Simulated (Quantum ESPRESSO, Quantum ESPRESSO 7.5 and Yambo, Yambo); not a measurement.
**MoSe2 (2H monolayer): one start, several treatments of the self-energy**

How much does the gap of MoSe2 (2H monolayer) depend on the approximation to the self-energy?

Program: Quantum ESPRESSO 7.5 and Yambo 5.3.0. Level of theory: PBE and many-body steps on it, plane waves. Results are calculated unless marked as measured.

**The experiments to reproduce.**

- Gap 2.06 eV: single-particle (transport) gap; ionic liquid gated transistor threshold voltages; monolayer (exfoliated monolayer on SiO2/Si under ionic liquid) (“Semiconducting van der Waals Interfaces as Artificial Semiconductors”, 2018, arxiv:1807.08282).

- Gap 2.25 ± 0.05 eV: electronic gap from STS (direct at K); may be an upper bound; STS dI/dV band-edge fitting; monolayer on HOPG (“Molecular-beam epitaxy of monolayer and bilayer WSe2: A scanning tunneling microscopy/spectroscopy study and deduction of exciton binding energy”, 2015, arxiv:1506.04460).

- Gap 1.56 eV: optical gap, excitonic PL emission peak (not quasiparticle gap); photoluminescence, 785 nm excitation; 300 K; monolayer (exfoliated annealed monolayer on SiO2/Si, coated with about 2 nm diarylethene; peak near the notch filter cuto) on SiO2/Si (“Photoswitchable optoelectronic properties of 2D MoSe2/diarylethene hybrid structures”, 2024, pmc:10973406).

- Gap 2.18 eV: direct optical gap from Tauc plot (alpha^2), 1 ML; spectroscopic ellipsometry, Tauc plot; 300 K; monolayer (1 ML MBE film on graphenized SiC, in UHV) on bilayer graphene on 6H-SiC (“Temperature dependence of band gap in MoSe2 grown by molecular beam epitaxy”, 2017, pmc:5557720).

- Gap 1.565 eV: optical gap, photoluminescence peak; photoluminescence, 633 nm; 300 K; monolayer (about 1 ML MBE film on CaF2(111), annealed under Se) on CaF2 (“Molecular beam epitaxial growth of MoSe2 on graphite, CaF2 and graphene”, 2014, arxiv:1412.5728).

This is a selection; 31 further reports are not listed.

### 1. Set-up

The cell holds 3 atoms: 1 Mo and 2 Se. Cell: a = 3.321 Å, b = 3.321 Å, c = 16.000 Å, α = 90.0°, β = 90.0°, γ = 120.0°. Vacuum lies along c.

The structure was relaxed with PBE. The runs that relaxed it are not among those shown.

### 2. Empty states on the mesh, 9×9×1 mesh, 234 bands

This step: Quantum ESPRESSO 7.5; DFT, PBE, plane waves, norm-conserving pseudopotentials.

The sums over transitions need many empty states on a uniform mesh; this step solves for them.

pw.in

```
&control
  calculation = 'nscf'
  prefix = 'x'
  outdir = 'o'
  pseudo_dir = 'pseudo'
/
&system
  ibrav = 0
  nat = 3
  ntyp = 2
  ecutwfc = 104.0
  nbnd = 234
  force_symmorphic = .true.
/
&electrons
  conv_thr = 1e-9
  electron_maxstep = 80
  diago_full_acc = .true.
  diago_thr_init = 5e-6
/
ATOMIC_SPECIES
  Mo 95.95 Mo.upf
  Se 78.971 Se.upf
CELL_PARAMETERS angstrom
  3.3211704779 0.0000000000 0.0000000000
  -1.6605852390 2.8762180041 0.0000000000
  0.0000000000 0.0000000000 16.0000000000
ATOMIC_POSITIONS crystal
  Mo 0.3333333333 0.6666666667 0.5000000000
  Se 0.6666666667 0.3333333333 0.6043208379
  Se 0.6666666667 0.3333333333 0.3956791621
K_POINTS automatic
  9 9 1 0 0 0
```

Command:

```sh
OMP_NUM_THREADS=1 mpirun -n 8 pw.x -nk 4 -in pw.in > pw.out
```

The log of the run:

```text
Program PWSCF v.7.5 starts

     This program is part of the open-source Quantum ESPRESSO suite
     for quantum simulation of materials; please cite
         "P. Giannozzi et al., J. Phys.:Condens. Matter 21 395502 (2009);
         "P. Giannozzi et al., J. Phys.:Condens. Matter 29 465901 (2017);
         "P. Giannozzi et al., J. Chem. Phys. 152 154105 (2020);
     in publications or presentations arising from this work. More details at

     Atomic positions and unit cell read from directory:
     o/x.save/

     Message from routine setup:
[...]
-205.7309-205.7309-145.2297-145.2297-145.2297-145.2297-145.1754-145.1754
[...]
25.3454  25.8357  25.9308  26.8972  27.6584  27.7716  27.8966  28.7531
     [... 18 further rows ...]
    68.4153  68.6275  69.4420  69.4553  69.4683  69.8234  70.1962  70.3661
    70.4150  70.6584

          k = 0.0000 0.3849 0.0000 ( 18458 PWs)   bands (ev):

     [... further k-points ...]

     highest occupied, lowest unoccupied level (ev):     1.9970    3.4435

     XML data file, pseudopotentials, collected wavefunctions

=------------------------------------------------------------------------------=
   JOB DONE.
=------------------------------------------------------------------------------=
```

Elapsed: 72 s, on 8 MPI ranks of Arm Neoverse V2, shared host; peak memory 1.9 GiB.

This step gave:

* gap: 1.446 eV
* k of the valence top: 0.3333, 0.3333, 0
* k of the conduction bottom: 0.3333, 0.3333, 0
* least direct gap: 1.446 eV
* k points computed: 12
* lowest point of the top converged band, above the valence top: 67.2262 eV

On this mesh the gap is 1.446 eV.

The density comes from a self-consistent run that is not shown.

### 3. Conversion and set-up

This step: Yambo 5.3.0; conversion and set-up on PBE, plane waves, norm-conserving pseudopotentials.

The states are converted to the many-body program's format and the q mesh is built.

Command:

```sh
(cd o/x.save; p2y > p2y.log; mv SAVE ../..); yambo > setup.log
```

The log of the run:

```text
 Yambo, version 5.3.0

 [02] CORE Variables Setup
 =========================

  [02.01] Unit cells
  ==================

  Cell kind             :  HCP
  Atoms in the cell     :  Mo  Se
  number of Mo atoms    :  1
  number of Se atoms    :  2

  List of atomic masses
  Mass of Mo    :  95.95000
  Mass of Se    :  78.97100

  List of atomic coordinates    : [cc]
  Mo1       : -0.37680E-09   3.6235       15.118      order 1
  Se1       :   3.13805   1.81175  18.27201  order 2
  Se2       :   3.13805   1.81175  11.96360  order 3

[...]
K/Q-points units:
 rlu = crystal or reduced units; cc = cartesian coordinates; iku = interal k-units

 Q [ 1]         [rlu]:  0.000000  0.000000  0.000000
 Q [ 2]         [rlu]:  0.11456E-16  0.11111       0.0000
 Q [ 3]         [rlu]:  0.22913E-16  0.22222       0.0000
[...]
Q [ 8]         [rlu]:  0.111111  0.333333  0.000000
 Q [ 9]         [rlu]:  0.111111  0.444444  0.000000
 Q [10]         [rlu]:  0.222222  0.222222  0.000000
 Q [11]         [rlu]:  0.222222  0.333333  0.000000
 Q [12]         [rlu]:  0.333333  0.333333  0.000000

  [03.01] X indexes
  =================

   [03.01.01] Sigma indexes
   ========================

 [06] Game Over & Game summary
```

### 4. G0W0, Godby-Needs plasmon pole

Now the one-shot GW correction: screening in the RPA, then the self-energy of the levels asked for.

This step: G0W0 on PBE, plane waves, norm-conserving pseudopotentials.

gw2.in

```
HF_and_locXC
gw0
dyson
ppa
em1d
rim_cut
rim_w
RandQpts= 3000000
RandGvec= 100 RL
CUTGeo= "slab z"
RandGvecW= 9 RL
EXXRLvcs= 104 Ry
VXCRLvcs= 416 Ry
Chimod= "HARTREE"
% BndsRnXp
 1 | 125 |
%
NGsBlkXp= 8 Ry
% LongDrXp
 1 | 1 | 0 |
%
% GbndRnge
 1 | 125 |
%
DysSolver= "n"
ExtendOut
PPAPntXp= 27.21138 eV
% QPkrange
 12 | 12 | 30 | 33 |
 1 | 1 | 30 | 33 |
%
```

Command:

```sh
OMP_NUM_THREADS=1 mpirun -n 8 yambo -F gw2.in -J gw2 -C gw2 > gw2.log
```

The log of the run:

```text
 Yambo, version 5.3.0

 [02] CORE Variables Setup
 =========================

  [... cell, symmetries and grids as in the set-up ...]

  [02.05] Energies & Occupations
  ==============================

  [X] === General ===
  [X] Electronic Temperature                        :  0.000000  0.000000 [eV K]
  [X] Bosonic    Temperature                        :  0.000000  0.000000 [eV K]
  [X] Finite Temperature mode                       : no
  [X] El. density                                   :  0.40566E+24 [cm-3]
  [X] Fermi Level                                   :  1.997036 [eV]

  [X] === Gaps and Widths ===
  [X] Conduction Band Min                           :  1.446419 [eV]
  [X] Valence Band Max                              :  0.000000 [eV]
  [X] Filled Bands                                  :  31
  [X] Empty Bands                                   :   32  234
  [X] Direct Gap                                    :  1.446419 [eV]
  [X] Direct Gap localized at k                     :  12
  [X] Indirect Gap                                  :  1.446419 [eV]
  [X] Indirect Gap between kpts                     :  12  12
  [X] Last valence band width                       :  0.975151 [eV]
  [X] 1st conduction band width                     :  1.376861 [eV]

 [03] Transferred momenta grid and indexing
 ==========================================

 IBZ Q-points                                      :  12
 BZ  Q-points                                      :   81

 K/Q-points units:
 rlu = crystal or reduced units; cc = cartesian coordinates; iku = interal k-units

 Q [ 1]         [rlu]:  0.000000  0.000000  0.000000
 Q [ 2]         [rlu]:  0.11456E-16  0.11111       0.0000
 Q [ 3]         [rlu]:  0.22913E-16  0.22222       0.0000
 Q [ 4]         [rlu]:  0.34369E-16  0.33333       0.0000
 Q [ 5]         [rlu]:  0.45826E-16  0.44444       0.0000
 Q [ 6]         [rlu]:  0.111111  0.111111  0.000000
 Q [ 7]         [rlu]:  0.111111  0.222222  0.000000
 Q [ 8]         [rlu]:  0.111111  0.333333  0.000000
 Q [ 9]         [rlu]:  0.111111  0.444444  0.000000
 Q [10]         [rlu]:  0.222222  0.222222  0.000000
 Q [11]         [rlu]:  0.222222  0.333333  0.000000
 Q [12]         [rlu]:  0.333333  0.333333  0.000000

 [04] Coloumb potential Random Integration (RIM)
 ===============================================

 Performing RIM of v_slab

  [04.01] RIM initialization
  ==========================

  * Diagonal components only detected *

  8 x (sBL volume)        :  0.023753 [a.u.]
  sBZ random points       :  3000000
  Points outside the sBZ  :  24000829
  RL volume               :  0.240497 [a.u.]
  Integrated volume       :  0.240489 [a.u.]

  [04.02] RIM integrals
  =====================

  Gamma point sphere radius             :  0.030159 [a.u.]
  Points outside the sphere             :  2398884
  [Int_sBZ(q=0) 1/q^2]*(Vol_sBZ)^(-1/3) =:  7.337987
                                 should be <:  7.795600

  Summary of Coulomb integrals for non-metallic bands |Q|[au] RIM/Bare

  Q [1] 0.100000E-4 0.941299 * Q [2] 0.128445 0.935477
  Q [6] 0.222473 1.003071 * Q [3] 0.256890 1.009674
  Q [7] 0.339833 1.012999 * Q [4] 0.385335 1.012107
  Q [10] 0.444946 1.010218 * Q [8] 0.463114 1.009688
  Q [5] 0.513779 1.008249 * Q [11] 0.559878 1.007067
  Q [9] 0.588608 1.006467 * Q [12] 0.667419 1.005062
  Non-periodic chartesian directions : none
  Optical renormalization            :  30.23562 [au]
  Polarizability dimension           : length

 [05] Coloumb potential CutOffslab
 =================================

 Cut directionsZ
 Slab Cutoff:Z
 Symmetry test passed : yes

 [WARNING] [Xp] User bands 1-125 break level degeneracy

 [06] Dipoles
 ============

  [06.01] Setup: observables and procedures
  =========================================

  [WARNING] [x,Vnl] slows the Dipoles computation. To neglect it rename the ns.kb_pp file

 [07] Dynamic Dielectric Matrix (PPA)
 ====================================

 [SLK-Inversion]  Pools        :  2
 [SLK-Inversion]  BLACS grid   :  2  2

[...]
<31|nlXC|31> = -16.52800 -0.24625E-17 <31|lXC|31> = -15.56059 -0.37763E-15
 <32|nlXC|32> = -12.07961 -0.25420E-18 <32|lXC|32> = -16.39095  0.000000
 <33|nlXC|33> = -12.07960  0.14987E-17 <33|lXC|33> = -16.39094 -0.18882E-15

  Corrections @ K [12] :  [eV]
 <30|nlXC|30> = -18.13597 -0.49943E-17 <30|lXC|30> = -15.42089 -0.18882E-15
 <31|nlXC|31> = -16.76031  0.30785E-17 <31|lXC|31> = -16.41580 -0.28323E-15
 <32|nlXC|32> = -13.47186 -0.10244E-17 <32|lXC|32> = -17.54624 -0.16964E-16
 <33|nlXC|33> = -10.98165 -0.69879E-18 <33|lXC|33> = -15.65452 -0.33043E-15

  [08.01] Hartree-Fock occupations report
  =======================================

  [Hartree-Fock] === General ===
  [Hartree-Fock] Electronic Temperature             :  0.000000  0.000000 [eV K]
  [Hartree-Fock] Bosonic    Temperature             :  0.000000  0.000000 [eV K]
  [Hartree-Fock] Finite Temperature mode            : no
  [Hartree-Fock] El. density                        :  0.40566E+24 [cm-3]
  [Hartree-Fock] Fermi Level                        :  1.997036 [eV]

  [Hartree-Fock] === Gaps and Widths ===
  [Hartree-Fock] Conduction Band Min                :  1.669109 [eV]
  [Hartree-Fock] Valence Band Max                   : -0.241930 [eV]
  [Hartree-Fock] Filled Bands                       :  31
  [Hartree-Fock] Empty Bands                        :   32  234
  [Hartree-Fock] Direct Gap                         :  1.973912 [eV]
  [Hartree-Fock] Direct Gap localized at k          :  11
  [Hartree-Fock] Indirect Gap                       :  1.911038 [eV]
  [Hartree-Fock] Indirect Gap between kpts          :  11   7
  [Hartree-Fock] Last valence band width            :  0.979248 [eV]
  [Hartree-Fock] 1st conduction band width          :  5.465506 [eV]

 [09] Dyson equation: Newton solver
 ==================================

  [09.01] RIM-W interpolation
  ===========================

  [WARNING] RIM-W works only for 2D semiconductors with slab cutoff
  Found compatible q grid: 2D
  q_min[ 1 ]:  0.11111      0.56752E-11   0.0000     [rlu]
   0.111111  0.055556  0.000000 [iku]
  q_min[ 2 ]:  0.11456E-16  0.11111       0.0000     [rlu]
   0.11456E-16  0.11111       0.0000     [iku]
  G-vectors :   9
  G-vectors loaded:   61
  Number of interpolated frequencies:  2

  Evaluating coefficients q = 0
  Evaluating coefficients q = 0

  [09.02] RIM-W integrals
  =======================

  8 x (sBL volume)        :  0.023753 [a.u.]
  sBZ random points       :  3000000
  Points outside the sBZ  :  24000829
  RL volume               :  0.240497 [a.u.]
  Integrated volume       :  0.240489 [a.u.]

  [09.03] RIM integrals
  =====================

  Comparison between head Wc = W - v averages: < Wc > [au] RIM-W/RIM

   < -Wc [Q = 1] > 0.293884E-1 0.486670E-4 * < -Wc [Q = 2] > 0.005479 0.005373
   < -Wc [Q = 3] > 0.001164 0.001148 * < -Wc [Q = 4] > 0.424861E-3 0.421290E-3
   < -Wc [Q = 5] > 0.200500E-3 0.199408E-3 * < -Wc [Q = 6] > 0.001641 0.001614
   < -Wc [Q = 7] > 0.584669E-3 0.579069E-3 * < -Wc [Q = 8] > 0.264328E-3 0.262800E-3
   < -Wc [Q = 9] > 0.139143E-3 0.138573E-3 * < -Wc [Q = 10] > 0.293969E-3 0.292253E-3
   < -Wc [Q = 11] > 0.160047E-3 0.159424E-3 * < -Wc [Q = 12] > 0.987770E-4 0.984903E-4

  Comparison between head Wc = W - v averages: < Wc > [au] RIM-W/RIM

   < -Wc [G = 1,G`=0] > 0.293884E-1 0.486670E-4 * < -Wc [G = 2,G`=0] >-0.001262 0.000000
   < -Wc [G = 3,G`=0] >-0.001262 0.000000 * < -Wc [G = 4,G`=0] >-0.202297E-4  0.00000
   < -Wc [G = 5,G`=0] >-0.202297E-4  0.00000 * < -Wc [G = 6,G`=0] > 0.105639E-3  0.00000
   < -Wc [G = 7,G`=0] > 0.105639E-3  0.00000 * < -Wc [G = 8,G`=0] >-0.980543E-5  0.00000
   < -Wc [G = 9,G`=0] >-0.980543E-5  0.00000

 [10] G0W0 (W PPA)
 =================

 [  GW  ] Bands range     :    1  125
 [GW/PPA] G damping       :  0.100000 [eV]

 QP @ state[ 1 ] K range:  1  1
 QP @ state[ 1 ] b range:   30   33
 QP @ state[ 2 ] K range:  12  12
 QP @ state[ 2 ] b range:   30   33

  Sc/G bands                                       :    1  125
  Sc/G damping                                     :  0.100000 ev
  Sc bands terminator                              : no
  Sx RL components                                 :  18453

  QP @ state[ 1 ] K range                          :  1  1
  QP @ state[ 1 ] b range                          :   30   33
  QP @ state[ 2 ] K range                          :  12  12
  QP @ state[ 2 ] b range                          :   30   33
  GF energies kind                                 : Perdew, Burke & Ernzerhof(X)+Perdew, Burke & Ernzerhof(C)
  GF WF`s kind                                     : Perdew, Burke & Ernzerhof(X)+Perdew, Burke & Ernzerhof(C)
  Xs energies kind                                 : Perdew, Burke & Ernzerhof(X)+Perdew, Burke & Ernzerhof(C)
  Xs WF`s kind                                     : Perdew, Burke & Ernzerhof(X)+Perdew, Burke & Ernzerhof(C)

 [14] Game Over & Game summary
```

This step gave:

| Item | Value |
| --- | --- |
| G0W0 gap on the points computed | 2.276 eV |
| starting gap on the mesh | 1.446 eV |
| k of the valence top | 0.3333, 0.3333, 0 |
| k of the conduction bottom | 0.3333, 0.3333, 0 |
| least direct G0W0 gap on the computed points | 2.276 eV |
| Z at the valence top | 0.7445 |
| Z at the conduction bottom | 0.7390 |

The gap on the mesh goes from 1.45 eV to 2.28 eV, a correction of +0.83 eV.

[end of part 1 of 2]

[Paths, hosts, dates, memory and timing lines, banners, echoed tables and standing remarks are left out of the program output.]

[Logs are printed without paths, hosts, clocks, repeated set-up lines and the standing remarks that a program may print on its own settings, such as how far it seeks lower states.]

[Runs of the session that timed out or met a known fault of the program may be left out.]

[Hosts, paths, dates, database ids (printed as entryN), source tags and the programs' standing remarks are cut or masked in the printed files.]
